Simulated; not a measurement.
# Calculated records

```
! title: MgPd (Pm-3m): the cell at rest
! method: DFT PBEsol, scalar-relativistic, plane waves, PAW; PAW set soft_1
! program: unnamed code
! settings of one run: cutoff 420 eV, 16×16×16 k-mesh, Methfessel-Paxton occupations, smearing width 0.2 eV, PAW set soft 1
! cost: 3 runs, 12 s in all on 4 threads of Arm Neoverse V1, shared host (the runs of this entry)
! notes: The PAW files were made for PBE and serve the other functionals too.
! space group after relaxation (within 0.01 Å): Pm-3m
! lattice constant a: 3.142 Å
! lattice constant b: 3.142 Å
! lattice constant c: 3.142 Å
! volume per atom: 15.5 Å³
CELL_PARAMETERS angstrom
3.14194 0.00000 0.00000
0.00000 3.14194 0.00000
0.00000 0.00000 3.14194
ATOMIC_POSITIONS crystal
Mg 0.00000 0.00000 0.00000
Pd 0.50000 0.50000 0.50000
```

[Logs are printed without paths, hosts, clocks, repeated set-up lines and the standing remarks that a program may print on its own settings, such as how far it seeks lower states.]

[Hosts, paths, dates, database ids (printed as entryN), source tags and the programs' standing remarks are cut or masked in the printed files.]
